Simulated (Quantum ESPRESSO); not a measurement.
# FeH2O2: parallel moments in the primitive cell

Does FeH2O2 keep a moment from a parallel start?

Main program and level: Quantum ESPRESSO 7.5; PBE with U = 2.7 eV on Fe d (ortho-atomic projectors); plane waves with GBRV 1.5 PBE potentials, no spin-orbit coupling.

## 1. The starting structure

Symmetry: C2, No. 5, monoclinic system. Conventional cell: a = 5.739 Å, b = 3.302 Å, c = 4.648 Å, α = 90.00°, β = 95.32°, γ = 90.00°. Nearest to Fe lie 6 O at 2.14 to 2.21 Å. Nearest to H lie 1 O at 0.98 Å. Nearest to O lie 2 H at 0.98 to 2.16 Å and 3 Fe at 2.14 to 2.21 Å. Farther neighbours and most contacts between anions are not listed.

The cell comes from Materials Project 2023-11-01, a database of computed structures, and need not be the stable phase.

## 2. Run 1 (ferro +)

The signs are those of the starting moments on the seeded atoms, the atoms that are given a moment.

pw.in

```
&CONTROL
  calculation = 'scf'
  prefix = 'pwscf'
  outdir = './tmp'
  pseudo_dir = './pseudo'
  disk_io = 'nowf'
  tprnfor = .true.
  tstress = .true.
/
&SYSTEM
  ibrav = 0
  nat = 5
  ntyp = 3
  ecutwfc = 40
  ecutrho = 280
  nbnd = 25
  occupations = 'smearing'
  smearing = 'fd'
  degauss = 0.00734986
  nspin = 2
  starting_magnetization(1) = 0.25
  starting_magnetization(2) = 0
  starting_magnetization(3) = 0
/
&ELECTRONS
  conv_thr = 1d-08
  electron_maxstep = 150
  mixing_beta = 0.3
/
ATOMIC_SPECIES
Fe     55.8450 fe_pbe_v1.5.uspp.F.UPF
H       1.0080 h_pbe_v1.4.uspp.F.UPF
O      15.9990 o_pbe_v1.2.uspp.F.UPF
CELL_PARAMETERS angstrom
   2.8695880000   -1.6508600000    0.0000000000
   2.8695880000    1.6508600000    0.0000000000
  -0.4308400000    0.0000000000    4.6282260000
ATOMIC_POSITIONS crystal
Fe      0.0311580000    0.9688420000    0.0000000000
H       0.4194910000    0.1690440000    0.5730000000
H       0.8309560000    0.5805090000    0.4270000000
O       0.3472630000    0.2700530000    0.7756460000
O       0.7299470000    0.6527370000    0.2243540000
K_POINTS automatic
8 8 8 0 0 0
HUBBARD {ortho-atomic}
U Fe-3d 2.7000
```

Launch:

```sh
OMP_NUM_THREADS=1 mpirun -n 2 pw.x -nk 2 -in pw.in > pw.out
```

The log of the run:

```text
Program PWSCF v.7.5 starts

     Message from routine setup:
     using ibrav=0 with symmetry is DISCOURAGED, use correct ibrav instead

     K-points division:     npool     =       2
     Subspace diagonalization in iterative solution of the eigenvalue problem:

     G-vector sticks info
     --------------------
     sticks:   dense  smooth     PW     G-vecs:    dense   smooth      PW
     Sum         749     433    151                23439    10149    1937

     Using Slab Decomposition

     bravais-lattice index     =            0
     lattice parameter (alat)  =       6.2561  a.u.
     unit-cell volume          =     295.9177 (a.u.)^3
     number of atoms/cell      =            5
     number of atomic types    =            3
     number of electrons       =        30.00
     number of Kohn-Sham states=           25
     kinetic-energy cutoff     =      40.0000  Ry
     charge density cutoff     =     280.0000  Ry
     scf convergence threshold =      1.0E-08
     mixing beta               =       0.3000
     number of iterations used =            8  plain     mixing
     Exchange-correlation= SLA  PW   PBE  PBE
                           (   1   4   3   4   0   0   0)
     Hubbard projectors: ortho-atomic
     Hubbard parameters of DFT+U (Dudarev formulation) in eV:
     U(Fe-3d) =  2.7000

     Internal variables: lda_plus_u =T, lda_plus_u_kind = 0

     Internal variables: orbital_resolved =F, hub_pot_fix =F, apply_U = F

     celldm(1)=   6.256071  celldm(2)=   0.000000  celldm(3)=   0.000000
     celldm(4)=   0.000000  celldm(5)=   0.000000  celldm(6)=   0.000000

     crystal axes: (cart. coord. in units of alat)
               a(1) = (   0.866796  -0.498663   0.000000 )
               a(2) = (   0.866796   0.498663   0.000000 )
               a(3) = (  -0.130141   0.000000   1.398015 )

     reciprocal axes: (cart. coord. in units 2 pi/alat)
               b(1) = (  0.576837 -1.002680  0.053698 )
               b(2) = (  0.576837  1.002680  0.053698 )
               b(3) = ( -0.000000  0.000000  0.715300 )

     PseudoPot. # 1 for Fe read from file:
     fe_pbe_v1.5.uspp.F.UPF
     Pseudo is Ultrasoft + core correction, Zval = 16.0
     Generated by new atomic code, or converted to UPF format
     Using radial grid of  861 points,  6 beta functions with:
                l(1) =   0
                l(2) =   0
                l(3) =   1
                l(4) =   1
                l(5) =   2
                l(6) =   2
     Q(r) pseudized with  8 coefficients,  rinner =    1.000   1.000   1.000
                                                       1.000   1.000

     PseudoPot. # 2 for H  read from file:
     h_pbe_v1.4.uspp.F.UPF
     Pseudo is Ultrasoft, Zval =  1.0
     Generated by new atomic code, or converted to UPF format
     Using radial grid of  615 points,  2 beta functions with:
                l(1) =   0
                l(2) =   0
     Q(r) pseudized with  8 coefficients,  rinner =    0.700

     PseudoPot. # 3 for O  read from file:
     o_pbe_v1.2.uspp.F.UPF
     Pseudo is Ultrasoft + core correction, Zval =  6.0
     Generated by new atomic code, or converted to UPF format
     Using radial grid of  737 points,  5 beta functions with:
                l(1) =   0
                l(2) =   0
                l(3) =   1
                l(4) =   1
                l(5) =   2
     Q(r) pseudized with  8 coefficients,  rinner =    0.900   0.900   0.900
                                                       0.900   0.900

     atomic species   valence    mass     pseudopotential
     Fe               16.00    55.84500     Fe( 1.00)
     H                 1.00     1.00800     H ( 1.00)
     O                 6.00    15.99900     O ( 1.00)

     Starting magnetic structure
     atomic species   magnetization
     Fe              0.250
     H               0.000
     O               0.000

      2 Sym. Ops. (no inversion) found

   Cartesian axes

     site n.     atom                  positions (alat units)
         1        Fe     tau(   1) = (   0.8667957   0.4675887   0.0000000  )
         2        H      tau(   2) = (   0.4355690  -0.1248887   0.8010625  )
         3        H      tau(   3) = (   1.1678818  -0.1248887   0.5969523  )
         4        O      tau(   4) = (   0.4341437  -0.0385018   1.0843646  )
         5        O      tau(   5) = (   1.1693070  -0.0385018   0.3136502  )

     number of k points=   150  Fermi-Dirac smearing, width (Ry)=  0.0073

     Number of k-points >= 100: set verbosity='high' to print them.

     Dense  grid:    23439 G-vectors     FFT dimensions: (  36,  36,  48)

     Smooth grid:    10149 G-vectors     FFT dimensions: (  25,  25,  36)

     Check: negative core charge=   -0.000029
     Generating pointlists ...
     new r_m :   0.2663 (alat units)  1.6662 (a.u.) for type    1
     new r_m :   0.1222 (alat units)  0.7643 (a.u.) for type    2
     new r_m :   0.1222 (alat units)  0.7643 (a.u.) for type    3

     Initial potential from superposition of free atoms

     starting charge      29.0000, renormalised to      30.0000

     STARTING HUBBARD OCCUPATIONS:

     =================== HUBBARD OCCUPATIONS ===================
     ------------------------ ATOM    1 ------------------------
     Tr[ns(  1)] (up, down, total) =   5.00000  0.00000  5.00000
     Atomic magnetic moment for atom   1 =   5.00000
     [... lines left out ...]
     Number of occupied Hubbard levels =    5.0000

     Atomic wfc used for Hubbard projectors are orthogonalized

     Starting wfcs are   23 randomized atomic wfcs +    2 random wfcs

     Self-consistent Calculation

     iteration #  1     ecut=    40.00 Ry     beta= 0.30
     Davidson diagonalization with overlap
     ethr =  1.00E-02,  avg # of iterations =  4.7

     =================== HUBBARD OCCUPATIONS ===================
     ------------------------ ATOM    1 ------------------------
     Tr[ns(  1)] (up, down, total) =   4.94294  0.94183  5.88477
     Atomic magnetic moment for atom   1 =   4.00111
     [... lines left out ...]
     Number of occupied Hubbard levels =    5.8848

     total energy              =    -317.14285132 Ry
     estimated scf accuracy    <       0.35025734 Ry

     total magnetization       =     4.16 Bohr mag/cell
     absolute magnetization    =     4.16 Bohr mag/cell

     iteration #  2     ecut=    40.00 Ry     beta= 0.30
     Davidson diagonalization with overlap
     ethr =  1.17E-03,  avg # of iterations =  2.0

     total energy              =    -317.21059650 Ry
     estimated scf accuracy    <       0.06915442 Ry

     total magnetization       =     4.00 Bohr mag/cell
     absolute magnetization    =     4.00 Bohr mag/cell

     iteration #  3     ecut=    40.00 Ry     beta= 0.30
     Davidson diagonalization with overlap
     ethr =  2.31E-04,  avg # of iterations =  1.4

     total energy              =    -317.22155693 Ry
     estimated scf accuracy    <       0.03061221 Ry

     total magnetization       =     4.01 Bohr mag/cell
     absolute magnetization    =     4.01 Bohr mag/cell

     [... further iterations left out ...]

     iteration # 19     ecut=    40.00 Ry     beta= 0.30
     Davidson diagonalization with overlap
     ethr =  1.45E-08,  avg # of iterations =  1.0

     total energy              =    -317.21784305 Ry
     estimated scf accuracy    <       0.00000055 Ry

     total magnetization       =     4.01 Bohr mag/cell
     absolute magnetization    =     4.02 Bohr mag/cell

     iteration # 20     ecut=    40.00 Ry     beta= 0.30
     Davidson diagonalization with overlap
     ethr =  1.83E-09,  avg # of iterations =  1.0

     total energy              =    -317.21784316 Ry
     estimated scf accuracy    <       0.00000020 Ry

     total magnetization       =     4.01 Bohr mag/cell
     absolute magnetization    =     4.02 Bohr mag/cell

     iteration # 21     ecut=    40.00 Ry     beta= 0.30
     Davidson diagonalization with overlap
     ethr =  6.79E-10,  avg # of iterations =  1.0

     total energy              =    -317.21784323 Ry
     estimated scf accuracy    <       0.00000001 Ry

     total magnetization       =     4.01 Bohr mag/cell
     absolute magnetization    =     4.02 Bohr mag/cell

     iteration # 22     ecut=    40.00 Ry     beta= 0.30
     Davidson diagonalization with overlap
     ethr =  3.69E-11,  avg # of iterations =  1.7

     Magnetic moment per site  (integrated on atomic sphere of radius R)
     atom   1 (R=0.266)  charge= 13.4579  magn=  3.5215
     atom   2 (R=0.122)  charge=  0.3995  magn=  0.0019
     atom   3 (R=0.122)  charge=  0.3995  magn=  0.0019
     atom   4 (R=0.122)  charge=  1.9858  magn=  0.0503
     atom   5 (R=0.122)  charge=  1.9858  magn=  0.0503

     End of self-consistent calculation

     =================== HUBBARD OCCUPATIONS ===================
     ------------------------ ATOM    1 ------------------------
     Tr[ns(  1)] (up, down, total) =   4.95931  1.18077  6.14008
     Atomic magnetic moment for atom   1 =   3.77853
     [... lines left out ...]
     Number of occupied Hubbard levels =    6.1401

     Number of k-points >= 100: set verbosity='high' to print the bands.

     the Fermi energy is     8.2375 ev

!    total energy              =    -317.21784326 Ry
     estimated scf accuracy    <          5.5E-09 Ry
     smearing contrib. (-TS)   =      -0.00747811 Ry
     internal energy E=F+TS    =    -317.21036515 Ry

     The total energy is F=E-TS. E is the sum of the following terms:
     one-electron contribution =    -224.56835696 Ry
     hartree contribution      =     123.95756723 Ry
     xc contribution           =     -45.34473384 Ry
     ewald contribution        =    -171.34155217 Ry
     Hubbard energy            =       0.08671059 Ry

     total magnetization       =     4.01 Bohr mag/cell
     absolute magnetization    =     4.02 Bohr mag/cell

     convergence has been achieved in  22 iterations

     Forces acting on atoms (cartesian axes, Ry/au):

     atom    1 type  1   force =     0.00000000   -0.00599256   -0.00000000
     atom    2 type  2   force =     0.00234702    0.00207730   -0.00858778
     atom    3 type  2   force =    -0.00234702    0.00207730    0.00858778
     atom    4 type  3   force =     0.00221092    0.00091898    0.00179270
     atom    5 type  3   force =    -0.00221092    0.00091898   -0.00179270

     Total force =     0.014864     Total SCF correction =     0.000042

     Computing stress (Cartesian axis) and pressure

          total   stress  (Ry/bohr**3)                   (kbar)     P=       -4.14
  -0.00017832   0.00000000  -0.00002678          -26.23        0.00       -3.94
   0.00000000  -0.00015663  -0.00000000            0.00      -23.04       -0.00
  -0.00002678   0.00000000   0.00025047           -3.94        0.00       36.85

=------------------------------------------------------------------------------=
   JOB DONE.
=------------------------------------------------------------------------------=
```

Run time: 64 s. Hardware: 2 MPI ranks of Intel Xeon 6975P-C (Granite Rapids), shared host; peak memory 0.4 GiB; 2.1 min of CPU time.

Spin moment in the atom's sphere by atom:

```csv
atom,spin moment in the atom's sphere (μB)
Fe1,3.52
H2,0.00
H3,0.00
O4,0.05
O5,0.05
```

Read from the output:

```yaml
smearing_term_ts: 0.1017 eV
pressure: -0.4142 GPa
magnetization: 4.005 μB
absolute_magnetization: 4.019 μB
final_state: ferromagnetic
```

(Part 1 of 2 ends here.)

[Logs and program files are shortened in this print: banners, set-up blocks, solver, clock and traceback lines can be left out without a mark of their own.]

[Logs are printed without paths, hosts, clocks, repeated set-up lines and the standing remarks that a program may print on its own settings, such as how far it seeks lower states.]

[Hosts, paths, dates, database ids (printed as entryN), source tags and the programs' standing remarks are cut or masked in the printed files.]

[Where a cell is said to come from a database of computed structures, the database is the Materials Project.]
